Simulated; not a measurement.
# The substitutional impurity Tl_Zn in ZnS (F-43m) at charge +1

One charge state (+1) of a substitutional impurity in ZnS (F-43m), run in a cell of 54 host atoms with 1 Zn taken out and 1 Tl put in.

Main program and level: unnamed code; plane-wave PAW DFT, r2SCAN; relaxation and single points of a defect supercell at fixed charge in a uniform background.

## 1. Set-up

The cell holds 54 atoms: 26 Zn, 27 S and 1 Tl. Cell: a = 11.435 Å, b = 11.435 Å, c = 11.435 Å, α = 60.0°, β = 60.0°, γ = 60.0°. It derives from ZnS (space group F-43m). Nearest the centre at fractional (0.667, 0.333, 0.667): Tl47 at 0.00 Å, S22 at 2.33 Å, S40 at 2.33 Å, S24 at 2.33 Å, S28 at 2.33 Å, Zn43 at 3.81 Å, Zn35 at 3.81 Å, Zn11 at 3.81 Å. The cell carries charge +1.

The host's dielectric constants go in as inputs: 6.09 for the electrons alone, 9.21 with the ions, computed on the host (DFPT, PBEsol, on the r2SCAN cell), and a cell off the functional's own equilibrium shifts the ionic part.

The cell's shortest repeat is 11.4 Å.

The total moment is held at 2 μB.

## 2. Relaxation, r2SCAN

Random displacements of about 0.05 Å break the site symmetry at the start, so that the relaxation can reach a distorted minimum if there is one. Forces are taken at one point at (¼, ¼, ¼). The cell holds 1 electron fewer than the neutral one, with a uniform background that keeps it neutral on the whole. The moment is locked at 2 μB to get this spin state; other moments, where tried, are runs of their own.

The input, qp1_M2.relax/input.yaml:

```yaml
crystal:
  lattice:
    - [0.0, 8.08548368, 8.08548368]
    - [8.08548368, 0.0, 8.08548368]
    - [8.08548368, 8.08548368, 0.0]
  atoms:
    - { symbol: Zn, position: [0.0, 0.0, 0.0] }
    - { symbol: S, position: [0.25, 0.25, 0.25] }
    - { symbol: Zn, position: [0.0, 0.0, 0.33333333] }
    - { symbol: S, position: [0.25, 0.25, 0.58333333] }
    - { symbol: Zn, position: [0.0, 0.0, 0.66666667] }
    - { symbol: S, position: [0.25, 0.25, 0.91666667] }
    - { symbol: Zn, position: [0.0, 0.33333333, 0.0] }
    - { symbol: S, position: [0.25, 0.58333333, 0.25] }
    - { symbol: Zn, position: [0.0, 0.33333333, 0.33333333] }
    - { symbol: S, position: [0.25, 0.58333333, 0.58333333] }
    - { symbol: Zn, position: [0.0, 0.33333333, 0.66666667] }
    - { symbol: S, position: [0.25, 0.58333333, 0.91666667] }
    - { symbol: Zn, position: [0.0, 0.66666667, 0.0] }
    - { symbol: S, position: [0.25, 0.91666667, 0.25] }
    - { symbol: Zn, position: [0.0, 0.66666667, 0.33333333] }
    - { symbol: S, position: [0.25, 0.91666667, 0.58333333] }
    - { symbol: Zn, position: [0.0, 0.66666667, 0.66666667] }
    - { symbol: S, position: [0.25, 0.91666667, 0.91666667] }
    - { symbol: Zn, position: [0.33333333, 0.0, 0.0] }
    - { symbol: S, position: [0.58333333, 0.25, 0.25] }
    - { symbol: Zn, position: [0.33333333, 0.0, 0.33333333] }
    - { symbol: S, position: [0.58333333, 0.25, 0.58333333] }
    - { symbol: Zn, position: [0.33333333, 0.0, 0.66666667] }
    - { symbol: S, position: [0.58333333, 0.25, 0.91666667] }
    - { symbol: Zn, position: [0.33333333, 0.33333333, 0.0] }
    - { symbol: S, position: [0.58333333, 0.58333333, 0.25] }
    - { symbol: Zn, position: [0.33333333, 0.33333333, 0.33333333] }
    - { symbol: S, position: [0.58333333, 0.58333333, 0.58333333] }
    - { symbol: Zn, position: [0.33333333, 0.33333333, 0.66666667] }
    - { symbol: S, position: [0.58333333, 0.58333333, 0.91666667] }
    - { symbol: Zn, position: [0.33333333, 0.66666667, 0.0] }
    - { symbol: S, position: [0.58333333, 0.91666667, 0.25] }
    - { symbol: Zn, position: [0.33333333, 0.66666667, 0.33333333] }
    - { symbol: S, position: [0.58333333, 0.91666667, 0.58333333] }
    - { symbol: Zn, position: [0.33333333, 0.66666667, 0.66666667] }
    - { symbol: S, position: [0.58333333, 0.91666667, 0.91666667] }
    - { symbol: Zn, position: [0.66666667, 0.0, 0.0] }
    - { symbol: S, position: [0.91666667, 0.25, 0.25] }
    - { symbol: Zn, position: [0.66666667, 0.0, 0.33333333] }
    - { symbol: S, position: [0.91666667, 0.25, 0.58333333] }
    - { symbol: Zn, position: [0.66666667, 0.0, 0.66666667] }
    - { symbol: S, position: [0.91666667, 0.25, 0.91666667] }
    - { symbol: Zn, position: [0.66666667, 0.33333333, 0.0] }
    - { symbol: S, position: [0.91666667, 0.58333333, 0.25] }
    - { symbol: Zn, position: [0.66666667, 0.33333333, 0.33333333] }
    - { symbol: S, position: [0.91666667, 0.58333333, 0.58333333] }
    - { symbol: Tl, position: [0.66666667, 0.33333333, 0.66666667] }
    - { symbol: S, position: [0.91666667, 0.58333333, 0.91666667] }
    - { symbol: Zn, position: [0.66666667, 0.66666667, 0.0] }
    - { symbol: S, position: [0.91666667, 0.91666667, 0.25] }
    - { symbol: Zn, position: [0.66666667, 0.66666667, 0.33333333] }
    - { symbol: S, position: [0.91666667, 0.91666667, 0.58333333] }
    - { symbol: Zn, position: [0.66666667, 0.66666667, 0.66666667] }
    - { symbol: S, position: [0.91666667, 0.91666667, 0.91666667] }
  host:
    repeats: [3, 3, 3]
    atoms:
      - { symbol: Zn, position: [0.0, 0.0, 0.0] }
      - { symbol: S, position: [0.75, 0.75, 0.75] }
total_charge: 1
basis:
  ecutwfc: 500
  xc_grid: 2
hamiltonian:
  xc: r2scan
  pseudopotentials: { kind: paw, paw: { folder: soft_1 } }
kpoints:
  mp_grid: { grid: [1, 1, 1], shift: [0.25, 0.25, 0.25] }
magnetization:
  spin_polarized: true
  initial_magnetization: 2
  spin_locking: { lock_magnetization: hard }
scf:
  occupations: { method: fixed }
  max_iter: 60
output:
  forces: true
  charged_corrections:
    epsilon: 6.09
    static_epsilon: 9.21
    defect_position: [0.666667, 0.333333, 0.666667]
relax:
  f_tol: 0.02
  max_steps: 80
  random_displacement: { amplitude: 0.05, seed: 2331 }
checkpoint:
  write: "../qp1_M2.relax.run"
  compress: false
  write_wavefunctions: true
  write_every: 100000
```

On the command line:

```console
> dft run input.yaml --threads 4 --pin off --max-ram 15073MiB --backend cpu --events-out ev --progress --plain --runs-dir out
```

Numbers of over 12 decimals in the logs are rounded to 6 here.

Output:

```text
[... repeated set-up lines and file paths are left out, and long positions are rounded to six places ...]
Warning: This run holds its total moment fixed (magnetization.spin_locking.lock_magnetization: hard) and mixes its density by anderson or broyden (scf.mixing.algorithm, typed or taken by auto). [...]
Engine: dft, aarch64-unknown-linux-gnu
Pseudopotentials: kind: paw
Pseudopotential: Zn, paw, valence charge 12, recommended cutoff 500 eV (meta_gga), soft_1/Zn.paw
Pseudopotential: S, paw, valence charge 6, recommended cutoff 500 eV (meta_gga), soft_1/S.paw
Pseudopotential: Tl, paw, valence charge 13, recommended cutoff 500 eV (meta_gga), soft_1/Tl.paw
Functional definition: r2SCAN
  parameter k0 = 0.174
  parameter k1 = 0.065
  parameter a1 = 4.9479
  exchange = r2scan_x(k0 = k0, k1 = k1, a1 = a1)
  correlation = r2scan_c
Crystal: 54 atoms, lattice volume = 1057.178 Å³
Basis set: ecut = 500 eV, 26813 PW (Γ), exchange–correlation on 180×180×180 points (8 copies of the dense FFT grid, shifted against one another)
Bands: 298, of which v1, the nominal top of the filled ones, is band 243 counted from 1 (242 counted from 0)
Symmetry: 1 space group operations
k-points: 1
Non-local potential: Zn, projectors of the file, l = 0: 2, l = 1: 2, l = 2: 3, l = 3: 1
Non-local potential: S, projectors of the file, l = 0: 2, l = 1: 2, l = 2: 1
Non-local potential: Tl, projectors of the file, l = 0: 2, l = 1: 2, l = 2: 2, l = 3: 1
PAW form: soft (Blöchl's): semilocal exchange-correlation on the pseudo side does not see the compensation charge
PAW frozen core: Zn, regenerated for the run's functional (the file was generated under x = pbe(κ = 0.804, μ = 0.219515), c = pbe(β = 0.066725))
PAW frozen core: S, regenerated for the run's functional (the file was generated under x = pbe(κ = 0.804, μ = 0.219515), c = pbe(β = 0.066725))
PAW frozen core: Tl, regenerated for the run's functional (the file was generated under x = pbe(κ = 0.804, μ = 0.219515), c = pbe(β = 0.066725))
PAW one-centre angular grid: Zn, 590 points (default); XC on 160 Gauss nodes
PAW one-centre angular grid: S, 302 points (default); XC on 160 Gauss nodes
PAW one-centre angular grid: Tl, 590 points (default); XC on 160 Gauss nodes
Initial density: superposition of atomic densities (chi_scale 0.1, normalization cell, long waves kept (reshape's long-wave potential 0.06 eV rms))
Starting moments: Σ|m| = 2 μB on 54 of 54 sites
Initial wavefunctions: pseudopotential atomic-orbital guess
Functional: x = r2scan, c = r2scan; τ floored in thin density (d = 2e-4 eV/Å³)
SCF iter   1: F=—  HF=-122438.984853 eV  |F-HF|=—  |Δ(HF+E_count)|=         —  Δρ=3.15e-2 (↑2.80e-2 ↓3.15e-2)  dr2=2.02e1  dr2_τ=1.05e-1  dr2_m=6.84e-2  M=2.000 μB ∫|m|=2.012 μB  β_m=1.20  ethr=3.10e-3  ⟨swp⟩=5.0  Hψ=2188  notcnv=0  defer=98
preconditioner: auto → Resta (q_TF=auto, 2.397 Å⁻¹)  ε∞=5.3  [insulator: Δε(μ)=0.035 eV  Ē_g=12.094 eV  n_scr=258 (ndim 8)  ℏωp=25.2 eV  f_vac=0.000  ε∞_Penn≈5.3]
spin=Collinear: Resta preconditioning applied to the charge; magnetization (m = ρ↑ − ρ↓) channel mixes plain (no charge-response kernel on spin).
SCF iter   2: F=—  HF=-122436.331091 eV  |F-HF|=—  |Δ(HF+E_count)|=    2.65e0  Δρ=1.67e-2 (↑1.67e-2 ↓1.61e-2)  dr2=7.31e0  dr2_τ=1.34e-2  dr2_m=2.51e-3  M=2.000 μB ∫|m|=2.118 μB  β_m=1.20  ethr=3.10e-3  ⟨swp⟩=2.0  Hψ=966  notcnv=0  defer=103  κ⁻¹=1.0e0(r=1)
SCF iter   3: F=—  HF=-122435.979048 eV  |F-HF|=—  |Δ(HF+E_count)|=   3.52e-1  Δρ=6.02e-3 (↑5.86e-3 ↓6.02e-3)  dr2=1.34e0  dr2_τ=3.26e-3  dr2_m=4.76e-3  M=2.000 μB ∫|m|=2.145 μB  β_m=1.20  ethr=1.50e-3  ⟨swp⟩=2.0  Hψ=921  notcnv=0  defer=105  κ⁻¹=3.5e-2(r=2)
SCF iter   4: F=—  HF=-122435.946578 eV  |F-HF|=—  |Δ(HF+E_count)|=   3.25e-2  Δρ=2.57e-3 (↑2.19e-3 ↓2.57e-3)  dr2=2.00e-1  dr2_τ=8.17e-4  dr2_m=3.90e-3  M=2.000 μB ∫|m|=2.093 μB  β_m=1.20  ethr=2.77e-4  ⟨swp⟩=2.0  Hψ=1036  notcnv=0  defer=106  κ⁻¹=1.4e-2(r=3)
SCF iter   5: F=—  HF=-122436.022983 eV  |F-HF|=—  |Δ(HF+E_count)|=   7.64e-2  Δρ=1.68e-3 (↑1.68e-3 ↓1.55e-3)  dr2=6.82e-2  dr2_τ=2.79e-4  dr2_m=2.31e-4  M=2.000 μB ∫|m|=2.093 μB  β_m=1.20  ethr=4.11e-5  ⟨swp⟩=3.0  Hψ=985  notcnv=0  defer=106  κ⁻¹=3.3e-3(r=4)
SCF iter   6: F=—  HF=-122436.032739 eV  |F-HF|=—  |Δ(HF+E_count)|=   9.76e-3  Δρ=8.10e-4 (↑6.96e-4 ↓8.10e-4)  dr2=1.58e-2  dr2_τ=4.80e-5  dr2_m=1.05e-4  M=2.000 μB ∫|m|=2.106 μB  β_m=1.20  ethr=1.40e-5  ⟨swp⟩=2.5  Hψ=960  notcnv=0  defer=106  κ⁻¹=4.3e-4(r=5)
SCF iter   7: F=—  HF=-122436.030938 eV  |F-HF|=—  |Δ(HF+E_count)|=   1.80e-3  Δρ=4.09e-4 (↑4.09e-4 ↓3.92e-4)  dr2=4.45e-3  dr2_τ=1.95e-5  dr2_m=1.49e-5  M=2.000 μB ∫|m|=2.107 μB  β_m=1.20  ethr=3.25e-6  ⟨swp⟩=2.0  Hψ=577  notcnv=0  defer=106  κ⁻¹=1.8e-4(r=6)
SCF iter   8: F=—  HF=-122436.031093 eV  |F-HF|=—  |Δ(HF+E_count)|=   1.55e-4  Δρ=1.61e-4 (↑1.50e-4 ↓1.61e-4)  dr2=5.73e-4  dr2_τ=2.96e-6  dr2_m=5.00e-6  M=2.000 μB ∫|m|=2.107 μB  β_m=1.20  ethr=9.17e-7  ⟨swp⟩=2.0  Hψ=1010  notcnv=0  defer=106  κ⁻¹=1.0e-5(r=7)
SCF iter   9: F=—  HF=-122436.031929 eV  |F-HF|=—  |Δ(HF+E_count)|=   8.37e-4  Δρ=1.31e-4 (↑1.31e-4 ↓1.28e-4)  dr2=3.53e-4  dr2_τ=1.54e-6  dr2_m=6.95e-7  M=2.000 μB ∫|m|=2.107 μB  β_m=1.20  ethr=1.18e-7  ⟨swp⟩=2.0  Hψ=978  notcnv=0  defer=106  κ⁻¹=4.6e-6(r=8)
SCF iter  10: F=—  HF=-122436.032147 eV  |F-HF|=—  |Δ(HF+E_count)|=   2.18e-4  Δρ=4.86e-5 (↑4.50e-5 ↓4.86e-5)  dr2=6.74e-5  dr2_τ=1.92e-7  dr2_m=2.14e-6  M=2.000 μB ∫|m|=2.106 μB  β_m=1.20  ethr=7.27e-8  ⟨swp⟩=2.0  Hψ=875  notcnv=0  defer=106  κ⁻¹=2.6e-6(r=8)
SCF iter  11: F=—  HF=-122436.032112 eV  |F-HF|=—  |Δ(HF+E_count)|=   3.49e-5  Δρ=4.12e-5 (↑3.00e-5 ↓4.12e-5)  dr2=4.18e-5  dr2_τ=1.04e-7  dr2_m=1.34e-6  M=2.000 μB ∫|m|=2.106 μB  β_m=1.20  ethr=1.39e-8  ⟨swp⟩=2.0  Hψ=920  notcnv=0  defer=106  κ⁻¹=3.5e-6(r=8)
SCF iter  12: F=—  HF=-122436.032094 eV  |F-HF|=—  |Δ(HF+E_count)|=   1.76e-5  Δρ=3.28e-5 (↑2.31e-5 ↓3.28e-5)  dr2=2.65e-5  dr2_τ=4.09e-8  dr2_m=6.00e-7  M=2.000 μB ∫|m|=2.106 μB  β_m=1.20  ethr=8.61e-9  ⟨swp⟩=2.0  Hψ=971  notcnv=0  defer=106  κ⁻¹=3.5e-6(r=8)
SCF iter  13: F=—  HF=-122436.032084 eV  |F-HF|=—  |Δ(HF+E_count)|=   1.01e-5  Δρ=1.43e-5 (↑1.43e-5 ↓1.07e-5)  dr2=4.76e-6  dr2_τ=2.11e-8  dr2_m=3.01e-7  M=2.000 μB ∫|m|=2.106 μB  β_m=1.20  ethr=2.06e-9  ⟨swp⟩=3.0  Hψ=2141  notcnv=0  κ⁻¹=5.7e-6(r=8)
SCF iter  14: F=—  HF=-122436.032083 eV  |F-HF|=—  |Δ(HF+E_count)|=   9.79e-7  Δρ=1.02e-5 (↑4.37e-6 ↓1.02e-5)  dr2=1.12e-6  dr2_τ=9.32e-9  dr2_m=3.56e-7  M=2.000 μB ∫|m|=2.106 μB  β_m=1.20  ethr=9.78e-10  ⟨swp⟩=3.0  Hψ=1576  notcnv=0  κ⁻¹=3.4e-5(r=8)
[...]
relax step   7: F+E_penalty+E_count = -122438.35489011 eV  Δ(F+E_penalty+E_count) = -1.653e-3 eV  max|allowed force component| = 7.531e-3 eV/Å  Δτ_max = 0.0195 Å  (12 SCF iters, dr2 threshold 6.33e-7 eV, accepted)
iter 1 solved again at ethr=5.68e-12 eV; its pass at ethr=3.10e-3 eV (dr2=2.76e-8 eV) is discarded
SCF iter   1: F=—  HF=-122438.354890 eV  |F-HF|=—  |Δ(HF+E_count)|=         —  Δρ=1.22e-6 (↑6.63e-7 ↓1.22e-6)  dr2=2.74e-8  dr2_τ=1.92e-10  dr2_m=2.45e-9  M=2.000 μB ∫|m|=2.273 μB  β_m=1.20  ethr=5.68e-12  ⟨swp⟩=1.0  Hψ=1518  notcnv=0  defer=100
SCF iter   2: F=—  HF=-122438.354890 eV  |F-HF|=—  |Δ(HF+E_count)|=   4.18e-9  Δρ=1.26e-6 (↑6.12e-7 ↓1.26e-6)  dr2=3.15e-8  dr2_τ=6.91e-11  dr2_m=1.49e-9  M=2.000 μB ∫|m|=2.273 μB  β_m=1.20  ethr=5.64e-12  ⟨swp⟩=1.0  Hψ=1586  notcnv=0  κ⁻¹=1.0e0(r=1)
SCF iter   3: F=—  HF=-122438.354890 eV  |F-HF|=—  |Δ(HF+E_count)|=  1.46e-11  Δρ=1.25e-6 (↑6.13e-7 ↓1.25e-6)  dr2=3.16e-8  dr2_τ=6.87e-11  dr2_m=1.47e-9  M=2.000 μB ∫|m|=2.273 μB  β_m=1.20  ethr=5.64e-12  ⟨swp⟩=1.0  Hψ=604  notcnv=0  κ⁻¹=3.4e-5(r=2)
SCF iter   4: F=—  HF=-122438.354890 eV  |F-HF|=—  |Δ(HF+E_count)|=  3.64e-10  Δρ=9.83e-7 (↑5.29e-7 ↓9.83e-7)  dr2=1.98e-8  dr2_τ=5.27e-11  dr2_m=9.89e-10  M=2.000 μB ∫|m|=2.273 μB  β_m=1.20  ethr=5.64e-12  ⟨swp⟩=2.0  Hψ=1089  notcnv=0  κ⁻¹=2.7e-5(r=3)
SCF iter   5: F=-122438.354890 eV  HF=-122438.354890 eV  |F-HF|=3.59e-9  |Δ(HF+E_count)|=   2.91e-9  Δρ=4.44e-7 (↑2.13e-7 ↓4.44e-7)  dr2=5.01e-9  dr2_τ=3.01e-11  dr2_m=2.63e-10  M=2.000 μB ∫|m|=2.273 μB  ethr=4.08e-12  ⟨swp⟩=3.5  Hψ=1556  notcnv=0
SCF 8 converged in 5 iterations: F = -122438.354890 eV  dr2 = 5.01e-9
relax step   8: F+E_penalty+E_count = -122438.35489012 eV  Δ(F+E_penalty+E_count) = -7.276e-9 eV  max|allowed force component| = 7.523e-3 eV/Å  Δτ_max = 0.0000 Å  (5 SCF iters, accepted)
NSCF: frozen V_eff on 1 k-points
the band table was solved once a step of the walk had ended and its energy, with any forces and stress, was formed, with the checks that follow a solve (2619 applications of the Hamiltonian). They found nothing against the state; [...]
iter 1 solved again at ethr=1.07e-12 eV; its pass at ethr=3.10e-3 eV (dr2=5.22e-9 eV) is discarded
SCF iter   1: F=—  HF=-122438.354890 eV  |F-HF|=—  |Δ(HF+E_count)|=         —  Δρ=4.41e-7 (↑2.15e-7 ↓4.41e-7)  dr2=5.04e-9  dr2_τ=3.05e-11  dr2_m=2.55e-10  M=2.000 μB ∫|m|=2.273 μB  β_m=1.20  ethr=1.07e-12  ⟨swp⟩=2.0  Hψ=2140  notcnv=0
SCF iter   2: F=-122438.354890 eV  HF=-122438.354890 eV  |F-HF|=2.12e-9  |Δ(HF+E_count)|=  9.90e-10  Δρ=4.17e-7 (↑2.19e-7 ↓4.17e-7)  dr2=4.59e-9  dr2_τ=7.23e-12  dr2_m=1.28e-10  M=2.000 μB ∫|m|=2.273 μB  ethr=1.04e-12  ⟨swp⟩=2.0  Hψ=1090  notcnv=0
SCF 9 converged in 2 iterations: F = -122438.354890 eV  dr2 = 4.59e-9
NSCF: frozen V_eff on 1 k-points
the band table was solved once a step of the walk had ended and its energy, with any forces and stress, was formed, with the checks that follow a solve (1811 applications of the Hamiltonian). They found nothing against the state; [...]
SCF converged after 2 iterations
Stability not checked: this state was not tested for a lower state beside it, because the mixer in use, unlike msr1, does not test its closes by its own steps (another_mixer; see scf.mixing.algorithm and scf.lower_state_search)
Magnetization: 2.0000 μB (244.0000 up, 242.0000 down)
Absolute magnetization: 2.2595 μB (∫|ρ↑−ρ↓|, with the PAW one-centre terms)
Spin contamination: 0.0043 ħ² per cell (⟨S²⟩ above its minimum at these occupations)
Per-site moments (μB) at R_I (Å): [(0.00343925, 0.959843), (0.050329, 0.954005), (0.00307572, 0.958742), [... 51 left out ...]
Free energy (F): -122438.354890 eV
Harris-Foulkes:  -122438.354890 eV  (|F-HF|=2.12e-9)
Internal energy: -122438.354890 eV  (E = F + TS)
E sigma→0 (E₀):  -122438.354890 eV
Fermi energy:    6.547092 (↑ 7.306658, ↓ 5.752260) eV
--- Per-component energies (eV) ---
  E_band       = -9.238684
  E_kinetic    = 6926.442486
  E_local      = -60017.938377  (includes V_loc(G=0)·N_el)
  E_nonlocal   = 22722.911808
  E_hartree    = 22948.730479
  E_xc         = -4255.749175
  E_vxc        = -3869.193741  (∫ρ·V_xc dr)
  E_paw        = -76694.078605  (= ΣΔE_a)
  E_vpaw       = -11859.547233  (= ΣTr[D̂ρ^β])
  E_aug_tail   = 0.001793  (compensation charges beyond the density's cutoff)
  E_vtau       = 190.623647  (kinetic-family band-sum trace: ∫τ·v_τ [+ j·A + Jᵃ·Aᵃ] dr)
  E_ewald      = -34062.003113
  E_core_change = -6.672186  (= ΣΔE_core)
  E_smearing   = -0.000000  (= −TS)
  E_closure    = -0.000000  (closes the sum)
  E_deformation_potential = 12.126399  (in the stress; not in F)
  Σ components = -122438.354890   (vs F -122438.354890, Δ=0.00e0)
--- Forces (eV/Å), atoms counted from 1 ---
  atom   1  Zn    -0.00074442    -0.00247138    -0.00069619
  atom   2  S      0.00311471    -0.00023284     0.00176558
  [... 8 atoms left out ...]
  atom  11  Zn    -0.00460271    -0.00248767    -0.00216792
  [... 10 atoms left out ...]
  atom  22  S     -0.00382283     0.00050733    -0.00390171
  [... 1 atom left out ...]
  atom  24  S     -0.00351877     0.00104230     0.00289583
  atom  25  Zn    -0.00212212    -0.00062147     0.00019094
  [... 2 atoms left out ...]
  atom  28  S      0.00236467     0.00079594     0.00345282
  [... 6 atoms left out ...]
  atom  35  Zn    -0.00428611     0.00025330     0.00167047
  [... 4 atoms left out ...]
  atom  40  S      0.00224684     0.00141432    -0.00232663
  [... 2 atoms left out ...]
  atom  43  Zn    -0.00266956    -0.00266964    -0.00387151
  [... 3 atoms left out ...]
  atom  47  Tl     0.00136488     0.00745389     0.00055897
  [... 5 atoms left out ...]
  atom  53  Zn    -0.00289801    -0.00588335    -0.00234366
  [... 1 atom left out ...]
  max |Σ_I F_I| component: 2.01e-3 eV/Å
--- Charged-cell corrections in eV (Makov–Payne, q = +1.000 e, ε = 9.210) ---
  F (periodic)     = -122438.354890  (uncorrected; the corrections below are reported, never added to it)
  E_corr1          = +0.221642  (monopole, q²α_M/2εL)
  F Makov-Payne    = -122438.133248  (F + E_corr1; no measured alignment; for a localised charge, not one spread in a band: unchecked)
  no potential alignment in this run, which stands beside a crystal: run the host's input off dft write-host-input, and read the two finished runs by dft place-levels (neither reads a slab, a wire or a sheet, whose cell leaves a vacuum)
--- Band table (eV) ---
  k-point 0 ↑: bands = ["-7.9791", "-7.5990", "-7.4222", "-7.4143", [... 290 left out ...] "12.9963", "13.0432", "13.0485", "13.1108"]
  k-point 0 ↓: bands = ["-7.9177", "-7.5321", "-7.3384", "-7.3383", [... 290 left out ...] "13.0277", "13.0717", "13.0753", "13.1474"]
--- Relaxed structure (8 steps of the walk, 8 accepted, 0 SCFs on fresh bases) ---
  F+E_penalty+E_count = -122438.35489012 eV   max|allowed force component| = 7.523e-3 eV/Å
  atoms:
    - { symbol: Zn, position: [0.000643, -7.44740869426731e-5, -0.000410] }
    - { symbol: S, position: [0.252136, 0.249129, 0.250755] }
    [... 8 atoms left out ...]
    - { symbol: Zn, position: [0.004154, 0.334966, 0.667151] }
    [... 10 atoms left out ...]
    - { symbol: S, position: [0.571934, 0.237863, 0.570849] }
    [... 1 atom left out ...]
    - { symbol: S, position: [0.572724, 0.238777, 0.950924] }
    - { symbol: Zn, position: [0.327802, 0.334912, 0.003148] }
    [... 2 atoms left out ...]
    - { symbol: S, position: [0.575115, 0.610698, 0.574029] }
    [... 6 atoms left out ...]
    - { symbol: Zn, position: [0.329099, 0.669733, 0.666981] }
    [... 4 atoms left out ...]
    - { symbol: S, position: [0.953076, 0.238442, 0.571313] }
    [... 2 atoms left out ...]
    - { symbol: Zn, position: [0.668108, 0.334949, 0.002935] }
    [... 3 atoms left out ...]
    - { symbol: Tl, position: [0.667950, 0.328243, 0.666179] }
    [... 5 atoms left out ...]
    - { symbol: Zn, position: [0.668228, 0.668734, 0.667286] }
    [... 1 atom left out ...]
```

Wall time 13 min (4 threads of Arm Neoverse V1, shared host); peak memory 5 GiB; 50 min of CPU time.

The steps of the relaxation:

| step | energy less that of the first step (eV) | largest force component (eV/Å) |
| --- | --- | --- |
| 1 | 0.0000 | 2.9000 |
| 2 | -1.8428 | 0.9704 |
| 3 | -2.2803 | 0.2178 |
| 4 | -2.3096 | 0.1189 |
| 5 | -2.3207 | 0.0444 |
| 6 | -2.3212 | 0.0673 |
| 7 | -2.3228 | 0.0075 |
| 8 | -2.3228 | 0.0075 |

The atoms that moved most (Å, from the sites as typed, ahead of the random displacement, the mean shift of all atoms taken out):

```csv
atom,dx,dy,dz,length
S22,-0.195,-0.199,-0.196,0.340
S40,-0.187,0.191,0.196,0.331
S24,0.190,0.185,-0.182,0.322
S28,0.150,-0.147,0.150,0.258
Zn29,0.027,-0.049,-0.042,0.070
Zn45,-0.042,-0.049,0.025,0.069
Zn41,-0.044,0.015,-0.046,0.066
Zn9,-0.038,-0.025,0.042,0.062
```

The largest force component ends at 0.0075 eV/Å, within the tolerance of 0.02 eV/Å. The energy fell by 2.32 eV, counted from the randomly displaced start.

Neighbours of Tl47 at the end:

```csv
atom,distance (Å)
S22,2.631
S28,2.637
S24,2.659
S40,2.663
Zn41,3.821
Zn5,3.841
Zn37,3.844
Zn45,3.848
Zn29,3.852
Zn9,3.865
Zn25,3.872
Zn51,3.887
Zn11,3.889
Zn35,3.890
Zn43,3.890
Zn53,3.901
```

(Continued in part 2 of 2.)

[Logs are printed without paths, hosts, clocks, repeated set-up lines and the standing remarks that a program may print on its own settings, such as how far it seeks lower states.]

[Hosts, paths, dates, database ids (printed as entryN), source tags and the programs' standing remarks are cut or masked in the printed files.]

[A defect's name tells the site on which it was built; relaxed atoms can leave that site.]

[For some hosts the program warned that the k-mesh of the response run may be too coarse for force constants and the static dielectric constant; such warnings are not shown here.]
